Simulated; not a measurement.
# NbC (Niobocarbide, Fm-3m) under biaxial strain in the (001) plane, part 3 of 3

Wanted: the shifts of the zone-centre modes of NbC (Niobocarbide, Fm-3m) with strain.

DFT PBEsol, scalar-relativistic, plane waves, PAW; PAW set soft_1.

So far, highest optical mode at the zone centre (no LO-TO term) (cm⁻¹): step 4 (zone-centre response at rest) 545; step 6 (strain 4 %) 575.

## (8) Zone-centre modes of the member: biaxial strain of -4 % in the (001) plane

The zone-centre modes follow for biaxial strain of -4 % in the (001) plane.

Input file input.yaml:

```yaml
crystal:
  lattice:
    - [0.0, 2.1358866079, 2.2574542271]
    - [2.1358866079, 0.0, 2.2574542271]
    - [2.1358866079, 2.1358866079, 0.0]
  atoms:
    - { symbol: C, position: [0.5, 0.5, 0.5] }
    - { symbol: Nb, position: [0.0, 0.0, 0.0] }
kpoints:
  mp_grid: { grid: [16, 16, 16] }
hamiltonian:
  xc: pbesol
  pseudopotentials: { kind: paw, paw: { folder: soft_1 }, xc_functional: pbe }
scf:
  occupations: { method: methfessel_paxton, width: 0.2 }
output:
  eigenvalues: true
phonons:
  method: dfpt
```

On the command line:

```console
$ dft run input.yaml --threads 4 --pin off --max-ram 10240MiB --backend cpu --events-out ev --progress --plain --runs-dir out
```

Numbers of over 12 decimals in the logs are rounded to 6 here.

Log:

```text
[...]
Crystal: 2 atoms, lattice volume = 20.597 Å³
Basis set: ecut = 420 eV, 403 PW (Γ), exchange–correlation on 48×48×48 points (8 copies of the dense FFT grid, shifted against one another)
Bands: 13, of which v1, the nominal top of the filled ones, is band 9 counted from 1 (8 counted from 0)
Symmetry: 16 space group operations
k-points: 621 of 4096 (irreducible under 8 space group operations)
[...]
k-point 2: bands = [... 5 lower, 17.4952, 17.7385, 18.1290, 19.5356, 19.7503, 20.8904, 22.8171, 23.6407, ... 4 higher]
  k-point 620: bands = [... 5 lower, 15.7901, 16.1495, 19.3806, 19.3806, 22.6860, 24.1105, 24.1105, 27.4452, ... 4 higher]
[...]
ASR residual: 9.523e-5 → 0.000e0 eV/Å²; symmetrization residual: 4.115e-7 eV/Å²
  ASR residual per site (eV/Å²): 8.54e-5 9.52e-5
  Γ frequencies (cm⁻¹): 0.00 0.00 0.00 468.91 674.31 674.31
[...]
[key lines of the parts left out:]
SCF converged after 8 iterations
Free energy (F): -4743.213119 eV
Fermi energy:    20.446824 eV
```

Run time: 17 s. Hardware: 4 threads of Arm Neoverse V2, shared host; peak memory 0.78 GiB.

Numbers from this step:

| Property | Result |
| --- | --- |
| sum-rule residual before enforcement | 9.52e-5 eV/Å² |
| highest optical mode at the zone centre (no LO-TO term) | 674.3 cm⁻¹ |
| lowest optical zone-centre mode | 468.9 cm⁻¹ |

Patterns of degenerate modes are one choice out of their space. The modes at Γ (shares of kinetic energy by element, %):

```
mode  frequency (cm⁻¹)  symmetry  C %  Nb %
   1               0.0  acoustic   11    89
   2               0.0  acoustic   11    89
   3               0.0  acoustic   11    89
   4             468.9       A2u   89    11
   5             674.3        Eu   89    11
   6             674.3        Eu   89    11
```

The lowest optical mode is real, 469 cm⁻¹, and the highest lies at 674.3 cm⁻¹.

For the highest optical mode at the zone centre (no LO-TO term), step 4 gave 545 cm⁻¹; this run, with strain -4 %, gives 674 cm⁻¹ (+24 %).

## (9) The series together

The members are set side by side, also those not shown above.

Stress is positive in compression; energies are extrapolated to zero smearing, and E0 is that at rest; the edges not held and the atoms are relaxed in each cell; all runs use 16×16×16 k points and Methfessel-Paxton smearing of 0.2 eV. State of the crystal along the series:

```
strain (%)  in-plane stress (GPa)  free strain along [001] (%)  E - E0 (meV/atom)
        -4                  40.58                        1.464              101.9
        -3                  28.78                        1.054              55.43
        -2                  18.14                       0.6769              23.77
        -1                  8.532                       0.3355              5.711
         0               0.007286                            0                  0
         1                 -7.502                      -0.3332              5.268
         2                 -14.12                      -0.6575              20.38
         3                 -19.88                      -0.9823              44.28
         4                 -24.87                        -1.31              75.84
```

Optical modes are counted from below at rest and tracked from member to member by their patterns, and modes that stay within 0.3 cm⁻¹ of each other stand once; labels, where given, are those at rest; the edges not held and the atoms are relaxed in each cell; all runs use 16×16×16 k points and Methfessel-Paxton smearing of 0.2 eV. Optical modes along the series:

```
strain (%)  optical mode 1 T1u, doublet (cm⁻¹)  optical mode 2 T1u, singlet (cm⁻¹)
        -4                               674.3                               468.9
        -3                               642.1                               494.8
        -2                                 610                               515.4
        -1                               577.5                               532.2
         0                               545.1                               545.1
         1                               512.9                               554.8
         2                               480.1                               562.2
         3                               446.6                               568.6
         4                               413.1                               575.2
```

Value and slope at zero strain of a cubic (a lower polynomial where under five rows exist) through the rows within 2 % of rest. Slopes at rest:

```
                       mode  frequency (cm⁻¹)  shift per percent of strain (cm⁻¹)  shift per GPa of compressive stress (cm⁻¹)
optical mode 1 T1u, doublet             545.2                              -32.27                                        4.03
optical mode 2 T1u, singlet             545.1                               11.19                                        -1.4
```

## (10) Results

```yaml
members: 9
highest_optical_mode_at_the_zone_centre_no_lo_to_term_at_rest: 545.1 cm⁻¹
biaxial_modulus_in_the_001_plane: 800 GPa
optical_mode_1_t1u_doublet_shift_per_percent: -32.27 cm⁻¹
optical_mode_2_t1u_singlet_shift_per_percent: 11.19 cm⁻¹
```

The stress changes by 8.00 GPa for each percent, a biaxial modulus of 800 GPa in the (001) plane. For each percent the free edge responds with -0.33 %. The strain lowers the symmetry: the level at 545.1 cm⁻¹ splits, into 674.3 and 468.9 cm⁻¹ at -4 %. Within 2 % of rest optical mode 2 T1u, singlet bends away from a straight line, so a single slope holds only near rest. The fastest shift in the table of slopes is -32.3 cm⁻¹ for each percent (optical mode 1 T1u, doublet), or 4.0 cm⁻¹ for each GPa of compressive stress. For small strain, the measured shift of a line that Raman or infrared light can see, divided by its slope, estimates the stress, if the state of stress is of this kind. These are harmonic frequencies at zero temperature: anharmonic shifts, linewidths and thermal expansion are left out. With no gap, or one that is small against the smearing, the frequencies hang on the k mesh and the smearing, most of all near Kohn anomalies. The runs are without spin polarisation, although the cell has an odd electron count. The PAW files were made for PBE; the program adapts parts of them to the functional of the run, but their partial waves stay those of PBE, an approximation that was not tested in this session. Only the zone centre was solved, so an instability at another wavevector cannot show here.

[Logs are printed without paths, hosts, clocks, repeated set-up lines and the standing remarks that a program may print on its own settings, such as how far it seeks lower states.]

[Hosts, paths, dates, database ids (printed as entryN), source tags and the programs' standing remarks are cut or masked in the printed files.]
